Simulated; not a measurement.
## Polarisability and absorbance of two-dimensional WI2O2

Wanted: the polarisability per area and the absorbance of a WI2O2 sheet.

Program: an electronic-structure code. Level of theory: DFT, PBE, plane-wave PAW, default files, scalar-relativistic, independent-particle optical response without local fields. Results are calculated unless marked as measured.

## 1. Starting point

The cell holds 5 atoms: 1 W, 2 I and 2 O. Cell: a = 3.748 Å, b = 3.905 Å, c = 34.490 Å, α = 90.0°, β = 90.0°, γ = 90.0°. It derives from WI2O2. One layer cut from layered WI2O2. Vacuum lies along c. The height across the vacuum is the one that the program set for its solve, not the one typed.

## 2. Relaxation

Spectra hang on bond lengths, so the cell is first brought to its minimum.

This step: DFT, PBE, plane-wave PAW, default files, scalar-relativistic, relaxation.

input.yaml reads:

```yaml
crystal:
  lattice:
    - [3.7484, 0.0, 0.0]
    - [0.0, 3.9049, 0.0]
    - [0.0, 0.0, 21.34500075]
  atoms:
    - { symbol: W, position: [0.0, 0.0, 0.5] }
    - { symbol: I, position: [0.0, 0.0, 0.62520498] }
    - { symbol: I, position: [0.0, 0.0, 0.37479502] }
    - { symbol: O, position: [0.5, 0.0, 0.5] }
    - { symbol: O, position: [0.0, 0.5, 0.5] }
  periodic: [true, true, false]
kpoints:
  mp_grid: { grid: [7, 7, 1] }
scf:
  occupations: { method: fermi_dirac, width: 0.05 }
hamiltonian:
  xc: pbe
  pseudopotentials: { kind: paw }
output:
  forces: true
  stress: true
relax:
  f_tol: 0.02
  max_steps: 50
  cell: {}
```

Started as:

```
> dft run input.yaml --threads 4 --pin off --max-ram 8192MiB --backend cpu --events-out ev --progress --plain --runs-dir out
```

Numbers of over 12 decimals in the logs are rounded to 6 here.

Output:

```text
Warning: crystal.periodic: the lattice vector that does not repeat stood 0.000° off the slab's normal, 21.345 Å along it as the deck builds it. The run solves the slab on a vector along the normal, 34.490 Å long, with every atom where it was (on the deck's vector they left 16.00 Å outside them, and the widest stretch free of ions among them is 2.67 Å). A fractional position that the run reports is one of the run's ce [...]
crystal.periodic: the lattice vector that does not repeat stood 0.000° off the slab's normal, 21.345 Å along it as the deck builds it. The run solves the slab on a vector along the normal, 34.490 Å long, with every atom where it was (on the deck's vector they left 16.00 Å outside them, and the widest stretch free of ions among them is 2.67 Å). A fractional position that the run reports is one of the run's cell, which [...]
Engine: dft, aarch64-unknown-linux-gnu
Pseudopotentials: kind: paw
Pseudopotential: W, paw, valence charge 14, recommended cutoff 420 eV (normal), W.paw
Pseudopotential: I, paw, valence charge 17, recommended cutoff 420 eV (normal), I.paw
Pseudopotential: O, paw, valence charge 6, recommended cutoff 420 eV (normal), O.paw
Functional definition: PBE
  parameter kappa = 0.804
  parameter beta = 0.066725
  exchange = pbe_x(kappa = kappa, mu = beta*pi^2/3)
  correlation = pbe_c(beta = beta)
Crystal: 5 atoms, lattice volume = 504.835 Å³
Basis set: ecut = 420 eV, 9839 PW (Γ), exchange–correlation on 54×54×480 points (8 copies of the dense FFT grid, shifted against one another)
Bands: 36, of which v1, the nominal top of the filled ones, is band 30 counted from 1 (29 counted from 0)
Symmetry: 8 space group operations
Space group: Pmmm (ITA 47), of the structure as read, at distance tolerance 8.0e-5 Å
k-points: 16 of 49
Non-local potential: W, projectors of the file, l = 0: 3, l = 1: 2, l = 2: 2, l = 3: 1
Non-local potential: I, projectors of the file, l = 0: 2, l = 1: 2, l = 2: 2, l = 3: 2
Non-local potential: O, projectors of the file, l = 0: 2, l = 1: 2, l = 2: 1
PAW form: soft (Blöchl's): semilocal exchange-correlation on the pseudo side does not see the compensation charge
PAW one-centre angular grid: W, 590 points (default); XC on 64 Gauss nodes
PAW one-centre angular grid: I, 590 points (default); XC on 64 Gauss nodes
PAW one-centre angular grid: O, 110 points (default); XC on 64 Gauss nodes
Initial density: superposition of atomic densities (neutral atoms: chi_scale 0, normalization atom), corrected by the library's trained network
Initial wavefunctions: pseudopotential atomic-orbital guess
Functional: x = pbe(κ = 0.804, μ = 0.219515), c = pbe(β = 0.066725)
SCF iter   1: F=—  HF=-26546.750659 eV  |F-HF|=—  |Δ(HF+E_count)|=         —  Δρ=2.81e-3  dr2=2.52e-1  ethr=1.77e-3  ⟨swp⟩=13.4  Hψ=3596  notcnv=0  defer=2
preconditioner: auto → LDOS  [insulator: Δε(μ)=0.519 eV  Ē_g=8.120 eV  σ=0.050 eV  W_gap=0.61  n_scr=64 (ndim 8)  ℏωp=8.7 eV  f_vac=0.739  D(μ)=0.56/eV (n_scr^D=4)  ε∞_Penn≈2.2  β→1.0]
SCF iter   2: F=—  HF=-26547.165344 eV  |F-HF|=—  |Δ(HF+E_count)|=   4.15e-1  Δρ=1.26e-2  dr2=4.93e0  ethr=4.19e-4  ⟨swp⟩=5.8  Hψ=1552  notcnv=0  defer=16  recentre
SCF iter   3: F=—  HF=-26546.728318 eV  |F-HF|=—  |Δ(HF+E_count)|=   4.37e-1  Δρ=1.55e-3  dr2=5.14e-2  ethr=4.19e-4  ⟨swp⟩=6.6  Hψ=1740  notcnv=0  defer=8
SCF iter   4: F=—  HF=-26546.721898 eV  |F-HF|=—  |Δ(HF+E_count)|=   6.42e-3  Δρ=4.32e-4  dr2=3.12e-3  ethr=8.57e-5  ⟨swp⟩=2.7  Hψ=870  notcnv=0  defer=15
SCF iter   5: F=—  HF=-26546.721369 eV  |F-HF|=—  |Δ(HF+E_count)|=   5.29e-4  Δρ=2.05e-4  dr2=3.02e-4  ethr=5.19e-6  ⟨swp⟩=4.0  Hψ=1364  notcnv=0  defer=15
SCF iter   6: F=—  HF=-26546.721323 eV  |F-HF|=—  |Δ(HF+E_count)|=   4.57e-5  Δρ=7.79e-5  dr2=3.02e-5  ethr=5.04e-7  ⟨swp⟩=2.9  Hψ=966  notcnv=0  defer=15
SCF iter   7: F=—  HF=-26546.720441 eV  |F-HF|=—  |Δ(HF+E_count)|=   8.82e-4  Δρ=2.79e-5  dr2=2.29e-6  ethr=5.04e-8  ⟨swp⟩=2.8  Hψ=916  notcnv=0  defer=15
SCF iter   8: F=—  HF=-26546.720444 eV  |F-HF|=—  |Δ(HF+E_count)|=   2.86e-6  Δρ=2.05e-5  dr2=2.45e-6  ethr=3.82e-9  ⟨swp⟩=3.0  Hψ=989  notcnv=0  defer=15
SCF iter   9: F=—  HF=-26546.720444 eV  |F-HF|=—  |Δ(HF+E_count)|=   1.35e-7  Δρ=4.69e-6  dr2=5.14e-7  ethr=3.82e-9  ⟨swp⟩=2.1  Hψ=784  notcnv=0  defer=15
SCF iter  10: F=-26546.720444 eV  HF=-26546.720444 eV  |F-HF|=1.28e-8  |Δ(HF+E_count)|=   2.63e-8  Δρ=6.38e-7  dr2=7.95e-10  ethr=1.67e-10  ⟨swp⟩=5.6  Hψ=2761  notcnv=0
SCF 1 converged in 10 iterations: F = -26546.720444 eV  dr2 = 7.95e-10
  greatest PAW one-centre occupation: 1.000 electrons in one spin orbital (limit 2), on the W atom at site 0 (counted from 0), in its partial waves of l = 0
relax step   1: F+E_penalty+E_count = -26546.72044403 eV  Δ(F+E_penalty+E_count) = +0.000e0 eV  max|allowed force component| = 4.939e-1 eV/Å  Δτ_max = 0.0000 Å  P = +0.279 N/m  Ω = 504.835 Å³  fix = [c, alpha, beta]  reactions: c +0.000 N/m  (10 SCF iters, dr2 threshold 1.00e-7 eV, accepted)
Crystal: 5 atoms, lattice volume = 504.137 Å³
Initial density: handed on by an earlier stage of this run
Initial wavefunctions: those handed on with the density
iter 1 solved again at ethr=1.86e-4 eV; its pass at ethr=3.10e-3 eV (dr2=1.11e-1 eV) is discarded
SCF iter   1: F=—  HF=-26546.820662 eV  |F-HF|=—  |Δ(HF+E_count)|=         —  Δρ=3.06e-3  dr2=1.10e-1  ethr=1.86e-4  ⟨swp⟩=3.2  Hψ=4025  notcnv=0
preconditioner: auto → LDOS  [insulator: Δε(μ)=0.310 eV  Ē_g=8.019 eV  σ=0.050 eV  W_gap=0.70  n_scr=64 (ndim 8)  ℏωp=8.8 eV  f_vac=0.732  D(μ)=0.66/eV (n_scr^D=4)  ε∞_Penn≈2.2  β→1.0]
SCF iter   2: F=—  HF=-26546.959786 eV  |F-HF|=—  |Δ(HF+E_count)|=   1.39e-1  Δρ=8.44e-3  dr2=1.96e0  ethr=1.84e-4  ⟨swp⟩=6.8  Hψ=1987  notcnv=0  defer=4  recentre
SCF iter   3: F=—  HF=-26546.811834 eV  |F-HF|=—  |Δ(HF+E_count)|=   1.48e-1  Δρ=1.76e-3  dr2=3.85e-2  ethr=1.84e-4  ⟨swp⟩=6.0  Hψ=1873  notcnv=0  defer=9
SCF iter   4: F=—  HF=-26546.808356 eV  |F-HF|=—  |Δ(HF+E_count)|=   3.48e-3  Δρ=6.28e-4  dr2=1.99e-3  ethr=6.42e-5  ⟨swp⟩=2.1  Hψ=678  notcnv=0  defer=9
SCF iter   5: F=—  HF=-26546.807940 eV  |F-HF|=—  |Δ(HF+E_count)|=   4.15e-4  Δρ=1.72e-4  dr2=1.50e-4  ethr=3.32e-6  ⟨swp⟩=2.9  Hψ=992  notcnv=0  defer=9
SCF iter   6: F=—  HF=-26546.807039 eV  |F-HF|=—  |Δ(HF+E_count)|=   9.02e-4  Δρ=5.21e-5  dr2=9.93e-6  ethr=2.50e-7  ⟨swp⟩=3.5  Hψ=1251  notcnv=0  defer=9
SCF iter   7: F=-26546.807040 eV  HF=-26546.807040 eV  |F-HF|=3.34e-7  |Δ(HF+E_count)|=   1.08e-6  Δρ=1.21e-5  dr2=3.83e-7  ethr=8.33e-10  ⟨swp⟩=5.7  Hψ=3230  notcnv=0
SCF 2 converged in 7 iterations: F = -26546.807040 eV  dr2 = 3.83e-7
relax step   2: F+E_penalty+E_count = -26546.80704015 eV  Δ(F+E_penalty+E_count) = -8.660e-2 eV  max|allowed force component| = 3.834e-1 eV/Å  Δτ_max = 0.0914 Å  P = -0.270 N/m  Ω = 504.137 Å³  energy of the carried Pulay correction = +2.188e-4 eV  fix = [c, alpha, beta]  reactions: c +0.000 N/m  (7 SCF iters, dr2 threshold 5.00e-7 eV, accepted)
Crystal: 5 atoms, lattice volume = 503.493 Å³
Basis set: ecut = 420 eV, 9811 PW (Γ), exchange–correlation on 54×54×480 points (8 copies of the dense FFT grid, shifted against one another)
iter 1 solved again at ethr=2.57e-5 eV; its pass at ethr=3.10e-3 eV (dr2=1.54e-2 eV) is discarded
SCF iter   1: F=—  HF=-26546.831781 eV  |F-HF|=—  |Δ(HF+E_count)|=         —  Δρ=1.17e-3  dr2=1.66e-2  ethr=2.57e-5  ⟨swp⟩=2.7  Hψ=3545  notcnv=0
preconditioner: auto → LDOS  [insulator: Δε(μ)=0.221 eV  Ē_g=8.063 eV  σ=0.050 eV  W_gap=0.72  n_scr=64 (ndim 8)  ℏωp=8.8 eV  f_vac=0.735  D(μ)=0.83/eV (n_scr^D=4)  ε∞_Penn≈2.2  β→1.0]
SCF iter   2: F=—  HF=-26546.846068 eV  |F-HF|=—  |Δ(HF+E_count)|=   1.43e-2  Δρ=2.40e-3  dr2=1.40e-1  ethr=2.57e-5  ⟨swp⟩=3.6  Hψ=1416  notcnv=0  recentre
SCF iter   3: F=—  HF=-26546.830240 eV  |F-HF|=—  |Δ(HF+E_count)|=   1.58e-2  Δρ=5.25e-4  dr2=2.83e-3  ethr=2.57e-5  ⟨swp⟩=3.8  Hψ=1504  notcnv=0  defer=11
SCF iter   4: F=—  HF=-26546.829981 eV  |F-HF|=—  |Δ(HF+E_count)|=   2.59e-4  Δρ=2.75e-4  dr2=3.72e-4  ethr=4.71e-6  ⟨swp⟩=2.5  Hψ=842  notcnv=0  defer=12
SCF iter   5: F=—  HF=-26546.829017 eV  |F-HF|=—  |Δ(HF+E_count)|=   9.64e-4  Δρ=3.83e-5  dr2=3.50e-6  ethr=6.20e-7  ⟨swp⟩=2.8  Hψ=930  notcnv=0  defer=12
SCF iter   6: F=—  HF=-26546.829019 eV  |F-HF|=—  |Δ(HF+E_count)|=   2.13e-6  Δρ=1.42e-5  dr2=1.19e-6  ethr=8.33e-10  ⟨swp⟩=8.4  Hψ=3001  notcnv=0
SCF iter   7: F=-26546.829019 eV  HF=-26546.829019 eV  |F-HF|=3.53e-7  |Δ(HF+E_count)|=   1.77e-7  Δρ=1.01e-5  dr2=4.69e-7  ethr=8.33e-10  ⟨swp⟩=6.0  Hψ=2218  notcnv=0
SCF 3 converged in 7 iterations: F = -26546.829019 eV  dr2 = 4.69e-7
relax step   3: F+E_penalty+E_count = -26546.82901885 eV  Δ(F+E_penalty+E_count) = -2.198e-2 eV  max|allowed force component| = 5.006e-2 eV/Å  Δτ_max = 0.0388 Å  P = +0.033 N/m  Ω = 503.493 Å³  energy of the carried Pulay correction = +4.211e-4 eV  fix = [c, alpha, beta]  reactions: c +0.000 N/m  (7 SCF iters, dr2 threshold 5.00e-7 eV, accepted)
[...]
relax step   4: F+E_penalty+E_count = -26546.82925802 eV  Δ(F+E_penalty+E_count) = -2.392e-4 eV  max|allowed force component| = 4.984e-4 eV/Å  Δτ_max = 0.0053 Å  P = +0.002 N/m  Ω = 503.676 Å³  energy of the carried Pulay correction = +3.635e-4 eV  fix = [c, alpha, beta]  reactions: c +0.000 N/m  (5 SCF iters, dr2 threshold 1.57e-7 eV, accepted)
[...]
relax step   5: F+E_penalty+E_count = -26546.82967314 eV  Δ(F+E_penalty+E_count) = -4.151e-4 eV  max|allowed force component| = 5.754e-4 eV/Å  Δτ_max = 0.0000 Å  P = +0.007 N/m  Ω = 503.676 Å³  fix = [c, alpha, beta]  reactions: c +0.000 N/m  stress off target by 5.36e-2 N/m on what of the cell is left free  SCF on the basis re-selected at this cell (its energy is not comparable with the rows above)  (9 SCF iters)
[...]
relax step   6: F+E_penalty+E_count = -26546.82967369 eV  Δ(F+E_penalty+E_count) = -5.529e-7 eV  max|allowed force component| = 8.560e-6 eV/Å  Δτ_max = 0.0001 Å  P = -0.000 N/m  Ω = 503.703 Å³  energy of the carried Pulay correction = -8.351e-6 eV  fix = [c, alpha, beta]  reactions: c +0.000 N/m  (6 SCF iters, dr2 threshold 3.05e-9 eV, accepted)
iter 1 solved again at ethr=1.01e-6 eV; its pass at ethr=3.10e-3 eV (dr2=6.09e-4 eV) is discarded
SCF iter   1: F=—  HF=-26546.830579 eV  |F-HF|=—  |Δ(HF+E_count)|=         —  Δρ=8.31e-6  dr2=1.63e-7  ethr=1.01e-6  ⟨swp⟩=5.3  Hψ=5506  notcnv=0
eigensolver tolerance schedule: the retry pair's looser diagonalisation over-reported the residual by 3742.63 of it (diagonalisation noise at an unbounded share of the residual, at the tolerance the schedule requests for it); recorded, not acted on — ethr = c·dr2/N_el stays at c = 1.0e-1
SCF iter   2: F=—  HF=-26546.829688 eV  |F-HF|=—  |Δ(HF+E_count)|=   8.92e-4  Δρ=1.82e-5  dr2=1.53e-6  ethr=2.71e-10  ⟨swp⟩=5.8  Hψ=2017  notcnv=0
SCF iter   3: F=—  HF=-26546.829687 eV  |F-HF|=—  |Δ(HF+E_count)|=   2.72e-7  Δρ=5.44e-6  dr2=4.70e-8  ethr=2.71e-10  ⟨swp⟩=2.9  Hψ=986  notcnv=0
SCF iter   4: F=—  HF=-26546.829687 eV  |F-HF|=—  |Δ(HF+E_count)|=   9.29e-9  Δρ=3.80e-6  dr2=3.48e-8  ethr=7.84e-11  ⟨swp⟩=2.1  Hψ=827  notcnv=0
SCF iter   5: F=—  HF=-26546.829687 eV  |F-HF|=—  |Δ(HF+E_count)|=  1.75e-10  Δρ=3.07e-6  dr2=2.10e-8  ethr=5.81e-11  ⟨swp⟩=1.7  Hψ=685  notcnv=0
SCF iter   6: F=—  HF=-26546.829687 eV  |F-HF|=—  |Δ(HF+E_count)|=  5.53e-10  Δρ=1.82e-6  dr2=7.46e-9  ethr=3.51e-11  ⟨swp⟩=1.8  Hψ=688  notcnv=0
SCF iter   7: F=—  HF=-26546.829687 eV  |F-HF|=—  |Δ(HF+E_count)|=  2.33e-10  Δρ=8.06e-7  dr2=1.52e-9  ethr=1.24e-11  ⟨swp⟩=2.5  Hψ=808  notcnv=0
SCF iter   8: F=—  HF=-26546.829687 eV  |F-HF|=—  |Δ(HF+E_count)|=  3.64e-11  Δρ=1.50e-7  dr2=3.57e-11  ethr=2.53e-12  ⟨swp⟩=2.6  Hψ=919  notcnv=0
SCF iter   9: F=-26546.829687 eV  HF=-26546.829687 eV  |F-HF|=1.93e-10  |Δ(HF+E_count)|=  1.89e-10  Δρ=5.47e-8  dr2=8.74e-12  ethr=1.00e-12  ⟨swp⟩=9.6  Hψ=3510  notcnv=0
SCF 7 converged in 9 iterations: F = -26546.829687 eV  dr2 = 8.74e-12
relax step   7: F+E_penalty+E_count = -26546.82968725 eV  Δ(F+E_penalty+E_count) = -1.356e-5 eV  max|allowed force component| = 7.987e-7 eV/Å  Δτ_max = 0.0000 Å  P = -0.000 N/m  Ω = 503.703 Å³  fix = [c, alpha, beta]  reactions: c +0.000 N/m  stress off target by 1.77e-3 N/m on what of the cell is left free  SCF on the basis re-selected at this cell (its energy is not comparable with the rows above)  (9 SCF iters)
basis re-selected at this cell: Δ(F+E_penalty+E_count) = -1.356e-5 eV, ΔP = +0.000 N/m vs the last step (what re-selecting the basis moved, of the pressure what is left beyond the Pulay correction that the steps carried, after the strain that the cell walked since its last selection, with what the two solves' SCF thresholds leave and, on support functions, any second-order correction that the steps lacked; it is no m [...]
SCF converged after 9 iterations
Free energy (F): -26546.829687 eV
Harris-Foulkes:  -26546.829687 eV  (|F-HF|=1.93e-10)
Internal energy: -26546.823481 eV  (E = F + TS)
E sigma→0 (E₀):  -26546.826584 eV
Entropy (-TS):   -0.006207 eV (-1.241 meV/atom)
Fermi energy:    -5.220227 eV
--- Per-component energies (eV) ---
  E_band       = -1806.012220
  E_kinetic    = 1170.468977
  E_local      = -144613.693974  (includes V_loc(G=0)·N_el)
  E_nonlocal   = -87.855019
  E_hartree    = 71714.993273
  E_xc         = -666.456873
  E_vxc        = -678.484284  (∫ρ·V_xc dr)
  E_paw        = -18509.126703  (= ΣΔE_a)
  E_vpaw       = -1026.439241  (= ΣTr[D̂ρ^β])
  E_aug_tail   = 0.004892  (compensation charges beyond the density's cutoff)
  E_ewald      = 64444.841947
  E_smearing   = -0.006207  (= −TS)
  E_closure    = 0.000000  (closes the sum)
  Σ components = -26546.829687   (vs F -26546.829687, Δ=0.00e0)
--- Forces (eV/Å), atoms counted from 1 ---
  atom   1  W      0.00000000    -0.00000000     0.00000000
  atom   2  I     -0.00000000     0.00000000    -0.00000080
  atom   3  I      0.00000000    -0.00000000     0.00000080
  atom   4  O      0.00000000     0.00000000     0.00000000
  atom   5  O     -0.00000000    -0.00000000     0.00000000
  max |Σ_I F_I| component: 3.16e-29 eV/Å
--- 2D stress c σ (N/m, compression-positive) ---
        0.001653       0.000000       0.000000
        0.000000      -0.001767       0.000000
        0.000000       0.000000       0.000000
  P = ½ c Tr σ = -0.0001 N/m
--- Relaxed structure (5 steps of the walk, 5 accepted, 2 SCFs on fresh bases) ---
  F+E_penalty+E_count = -26546.82968725 eV   max|allowed force component| = 7.987e-7 eV/Å   (the final SCF, on the basis selected at the relaxed cell)
  cell:  # Å, volume = 503.7030 Å³
    - [3.821531, 0.0, 0.0]
    - [0.0, 3.821589, 0.0]
    - [0.0, 0.0, 34.490002]
  atoms:
    - { symbol: W, position: [0, 0.0, 0.309438] }
    - { symbol: I, position: [0, 0.0, 0.388292] }
    - { symbol: I, position: [0, 0.0, 0.230583] }
    - { symbol: O, position: [0.5, 0.0, 0.309438] }
    - { symbol: O, position: [0, 0.500000, 0.309438] }
```

Wall time 35 s (4 threads of Arm Neoverse V2, shared host); peak memory 0.96 GiB; 2.2 min of CPU time.

With the open boundary the program solves in a cell lengthened to 34.5 Å along the normal; volumes below are of that cell.

Relaxation path:

| step | energy less that of the first step (eV) | largest force component (eV/Å) | volume (Å³) |
| --- | --- | --- | --- |
| 1 | 0.0000 | 0.4939 | 504.83 |
| 2 | -0.0866 | 0.3834 | 504.14 |
| 3 | -0.1086 | 0.0501 | 503.49 |
| 4 | -0.1088 | 0.0005 | 503.68 |
| 5* | -0.1092 | 0.0006 | 503.68 |
| 6 | -0.1092 | 0.0000 | 503.70 |
| 7* | -0.1092 | 0.0000 | 503.70 |

Relaxation steps marked * repeat the geometry before them on a plane-wave basis chosen anew for their cell, so energy and pressure can jump there.

Forces are held to the 8 operations that the run works with; a distortion that breaks them can't arise in this run.

| cell as run | before | after | change |
| --- | --- | --- | --- |
| a (Å) | 3.748 | 3.822 | +2.0 % |
| b (Å) | 3.905 | 3.822 | -2.1 % |

The atoms that moved most (Å, along periodic axes as changes of fractional coordinates times the final cell, across vacuum about the mean position):

| atom | dx | dy | dz | length |
| --- | --- | --- | --- | --- |
| I2 | 0.000 | 0.000 | 0.047 | 0.047 |
| I3 | 0.000 | 0.000 | -0.047 | 0.047 |

Final coordinates:

```xyz
5
Lattice="3.8215 0.0000 0.0000 0.0000 3.8216 0.0000 0.0000 0.0000 34.4900" Properties=species:S:1:pos:R:3
W     0.0000    0.0000   10.6725
I     0.0000    0.0000   13.3922
I     0.0000    0.0000    7.9528
O     1.9108    0.0000   10.6725
O     0.0000    1.9108   10.6725
```

(Part 1 of 2 ends here.)

[Logs are printed without paths, hosts, clocks, repeated set-up lines and the standing remarks that a program may print on its own settings, such as how far it seeks lower states.]

[Hosts, paths, dates, database ids (printed as entryN), source tags and the programs' standing remarks are cut or masked in the printed files.]
